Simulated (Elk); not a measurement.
# KMnF3: moments or none, part 2 of 2

Wanted: the moments of KMnF3 and the energy gained by spin polarisation.

Elk 11.2.3 (patched build); PBE with U = 4.00 eV on Mn d; all-electron APW+lo, Dirac cores, scalar-relativistic bands.

So far. Step 2 (Run 1 (ferro +)): After 20 cycles the largest moment stands at 4.55 μB.

## (3) Start 2: no spin polarisation

This run holds no moments, which gives a state to set the others against.

elk.in

```
tasks
  0

xctype
  20

rgkmax
  7.0

nempty
  12

swidth
  0.001837

epsengy
  1e-05

maxscl
  100

lmaxi
  3

lmaxo
  10

lmaxapw
  10

sppath
  './'

avec
  7.91662965389 0.00000000000 0.00000000000
  0.00000000000 7.91662965389 0.00000000000
  0.00000000000 0.00000000000 7.91662965389

atoms
  3
  'K.in'
  1
  0.5000000000 0.5000000000 0.5000000000   0.000000 0.000000 0.000000
  'Mn.in'
  1
  0.0000000000 0.0000000000 0.0000000000   0.000000 0.000000 0.000000
  'F.in'
  3
  0.5000000000 0.0000000000 0.0000000000   0.000000 0.000000 0.000000
  0.0000000000 0.5000000000 0.0000000000   0.000000 0.000000 0.000000
  0.0000000000 0.0000000000 0.5000000000   0.000000 0.000000 0.000000

ngridk
  6 6 6

dft+u
  1 1
  2 2 0.146997 0.000000
```

Launch:

```
$ OMP_NUM_THREADS=4 elk
```

Numbers of over 12 decimals in the logs are rounded to 6 here.

Log:

```text
┌─────────────────────────┐
│ Elk code version 11.2.3 │
└─────────────────────────┘

All units are atomic (Hartree, Bohr, etc.)

┌─────────────────────────────────────────────────┐
│ Ground-state run starting from atomic densities │
└─────────────────────────────────────────────────┘

Lattice vectors :
   7.916629654       0.000000000       0.000000000
   0.000000000       7.916629654       0.000000000
   0.000000000       0.000000000       7.916629654

Species : 1 (K)
 parameters loaded from : K.in
 name : potassium
 nuclear charge    :   -19.00000000
 electronic charge :    19.00000000
 atomic mass :    71271.84090
 muffin-tin radius :    2.400000000
 number of radial points in muffin-tin :    993
 inner part over the whole radius :   0.9891652203E-02
 number on inner part of muffin-tin    :    697
 approximate nuclear radius :   0.6514746337E-04
 number of mesh points to nuclear radius :    319
 atomic positions (lattice), magnetic fields (Cartesian) :
  1 :   0.00000000  0.00000000  0.00000000    0.00000000  0.00000000  0.00000000

Species : 2 (Mn)
 parameters loaded from : Mn.in
 name : manganese
 nuclear charge    :   -25.00000000
 electronic charge :    25.00000000
 atomic mass :    100145.9370
 muffin-tin radius :    2.131808087
 number of radial points in muffin-tin :    993
 inner part over the whole radius :   0.9991345988E-02
 number on inner part of muffin-tin    :    698
 approximate nuclear radius :   0.7074591925E-04
 number of mesh points to nuclear radius :    332
 atomic positions (lattice), magnetic fields (Cartesian) :
  1 :   0.50000000  0.50000000  0.50000000    0.00000000  0.00000000  0.00000000

Species : 3 (F)
 parameters loaded from : F.in
 name : fluorine
 nuclear charge    :   -9.000000000
 electronic charge :    9.000000000
 atomic mass :    34631.97045
 muffin-tin radius :    1.776506740
 number of radial points in muffin-tin :    593
 inner part over the whole radius :   0.9817070410E-02
 number on inner part of muffin-tin    :    408
 approximate nuclear radius :   0.5278478738E-04
 number of mesh points to nuclear radius :    176
 atomic positions (lattice), magnetic fields (Cartesian) :
  1 :   0.00000000  0.50000000  0.50000000    0.00000000  0.00000000  0.00000000
  2 :   0.50000000  0.00000000  0.50000000    0.00000000  0.00000000  0.00000000
  3 :   0.50000000  0.50000000  0.00000000    0.00000000  0.00000000  0.00000000

Total number of atoms per unit cell :    5
Total muffin-tin volume :    168.9425637
 ratio of muffin-tin to unit cell volume :   0.3405007666

Spin treatment :
 spin-unpolarised

Number of Bravais lattice symmetries :   48
Number of crystal symmetries         :   48
Crystal has inversion symmetry
Real symmetric eigensolver will be used

k-point grid :      6     6     6
k-point offset :    0.000000000       0.000000000       0.000000000
k-point set is reduced with full crystal symmetry group
Total number of k-points :       20

Muffin-tin radius times maximum |G+k| :    7.000000000
 using average radius
Maximum |G+k| for APW functions       :    3.549217602
Maximum (1/2)|G+k|²                   :    6.298472792
Maximum |G| for potential and density :    12.00000000
Constant for pseudocharge density :    7
 order of it for each species :   14  14  14
 order of it for pair densities of each species (exact exchange by exxq0 0: 18) :   14  11   7
Radial integration step length :    1

G-vector grid sizes :     32    32    32
Number of G-vectors :    14411

Maximum angular momentum used for
 APW functions            :   10
 outer part of muffin-tin :   10
 inner part of muffin-tin :    3

Number of empty states         :     60
Total number of valence states :     83
Total number of core states    :     26

Third-order local-orbitals added for an l without core states : T
Total number of local-orbitals :     64

Exchange-correlation functional :     20     0     0
 Perdew-Burke-Ernzerhof, Phys. Rev. Lett. 77, 3865 (1996)
 gradient requirement :    1
 generalised gradient approximation (GGA)

DFT+U calculation
 fully localised limit (FLL)
 see Phys. Rev. B 52, R5467 (1995)
 species : 2 (Mn), l = 2, U =   0.14699700, J =   0.00000000

Smearing type :    3
 Fermi-Dirac
Smearing width :   0.1837000000E-02
Effective electronic temperature (K) :    580.0787206

Mixing type :    3
 Broyden mixing, J. Phys. A: Math. Gen. 17, L317 (1984)

Kohn-Sham potential initialised from atomic data

┌──────────────────────────────┐
│ Self-consistent loop started │
└──────────────────────────────┘

┌─────────────────┐
│ Loop number : 1 │
└─────────────────┘

Energies :
 Fermi                       :     0.95197838503709E-02
 sum of occupied eigenvalues :     -1183.6093776262
 electron kinetic            :      2081.4645125539
 core electron kinetic       :      1849.2122138384
 Coulomb                     :     -4025.2240082169
 Coulomb potential           :     -3102.8829192155
 nuclear-nuclear             :     -332.15896609180
 electron-nuclear            :     -4292.9446548272
 Hartree                     :      599.87961270219
 Madelung                    :     -2473.7825486091
 xc potential                :     -162.19097096454
 exchange                    :     -114.55762056856
 correlation                 :     -2.803747
 DFT+U                       :     0.238151
 electron entropic           :    -0.29384366258471E-02
 total energy                :     -2060.8856506274

Density of states at Fermi energy :    267.1345252
 (states/Hartree/unit cell)

Estimated indirect band gap :   0.1628031343E-02
 from k-point 17 to k-point 1
Estimated direct band gap   :   0.2559080533E-02
 at k-point 18

Charges :
 core                        :    26.00000000
 valence                     :    45.00000000
 interstitial                :    4.185945333
 muffin-tins (core leakage)
  species : 1 (K)
   atom 1                    :    17.51826191     ( -0.1025033871E-06)
  species : 2 (Mn)
   atom 1                    :    22.95647292     ( -0.2178042937E-06)
  species : 3 (F)
   atom 1                    :    8.779773281     ( -0.2854906138E-06)
   atom 2                    :    8.779773281     ( -0.2854906138E-06)
   atom 3                    :    8.779773281     ( -0.2854906138E-06)
 total in muffin-tins        :    66.81405467
 total calculated charge     :    71.00000615
 total charge                :    71.00000000
 error                       :   0.6153409004E-05

[... earlier loops left out ...]

┌──────────────────┐
│ Loop number : 20 │
└──────────────────┘

Energies :
 Fermi                       :     0.101566
 sum of occupied eigenvalues :     -1174.5690288167
 electron kinetic            :      2078.4708680995
 core electron kinetic       :      1848.8674141192
 Coulomb                     :     -4022.2273475484
 Coulomb potential           :     -3101.7283680698
 nuclear-nuclear             :     -332.15896609180
 electron-nuclear            :     -4288.0063450789
 Hartree                     :      597.93796362237
 Madelung                    :     -2471.3631635135
 xc potential                :     -151.31152884646
 exchange                    :     -114.15363493931
 correlation                 :     -2.802476
 DFT+U                       :     0.254720
 electron entropic           :    -0.23253453197754E-02
 total energy                :     -2060.4601951562

Density of states at Fermi energy :    212.9572519
 (states/Hartree/unit cell)

Estimated indirect band gap :   0.2757576803E-02
 from k-point 17 to k-point 18
Estimated direct band gap   :   0.2927456648E-02
 at k-point 18

Charges :
 core                        :    26.00000000
 valence                     :    45.00000000
 interstitial                :    4.462193566
 muffin-tins (core leakage)
  species : 1 (K)
   atom 1                    :    17.58880265     ( -0.1018166298E-06)
  species : 2 (Mn)
   atom 1                    :    23.06686725     ( -0.2178027714E-06)
  species : 3 (F)
   atom 1                    :    8.627378844     ( -0.2854696608E-06)
   atom 2                    :    8.627378844     ( -0.2854696608E-06)
   atom 3                    :    8.627378844     ( -0.2854696608E-06)
 total in muffin-tins        :    66.53780643
 total calculated charge     :    71.00000558
 total charge                :    71.00000000
 error                       :   0.5575561005E-05

┌──────────────────────────────┐
│ Self-consistent loop stopped │
└──────────────────────────────┘

Wrote STATE.OUT
```

Run time: 2.9 min. Hardware: 4 threads of Intel Xeon at 2.50GHz (Skylake/Cascade Lake), shared host; peak memory 0.54 GiB.

Numbers from this step:

```yaml
density_of_states_at_the_fermi_level: 7.826 states/eV/cell
final_state: non-magnetic (no spin polarisation)
```

It lies 4636 meV a seeded atom over the first start.

## (4) Ranking

These are free energies at a smearing of 0.05 eV, so its entropy term is in the differences. They are divided by the number of seeded atoms, so that cells of unlike size compare.

Orders:

```csv
start,final state,typed order kept,energy over the lowest (meV a seeded atom),largest sphere moment (μB),net moment (μB a primitive cell),DOS at the Fermi level (states/eV a primitive cell),mesh matched,CPU time (s)
ferro +,ferromagnetic,yes,0,4.549,5,0,yes,3656
no spin polarisation,non-magnetic,-,4636,0,0,7.826,yes,632.1
```

## (5) Summary of results

| Property | Result |
| --- | --- |
| lower run | with moments |
| largest site moment | 4.55 μB |
| run without spin seeds, over the lowest | 4636 meV a seeded atom |

The crystal holds moments, up to 4.55 μB, and gains 4636 meV a seeded atom by them. Under a U a spinless open shell is left with part-filled orbitals, which the U penalises, so its energy is no clean measure of what the moments gain. No antiferromagnetic order was tried, so the session says nothing on how the moments order.

[Logs and program files are shortened in this print: banners, set-up blocks, solver, clock and traceback lines can be left out without a mark of their own.]

[Logs are printed without paths, hosts, clocks, repeated set-up lines and the standing remarks that a program may print on its own settings, such as how far it seeks lower states.]

[Hosts, paths, dates, database ids (printed as entryN), source tags and the programs' standing remarks are cut or masked in the printed files.]

[Where a cell is said to come from a database of computed structures, the database is the Materials Project.]
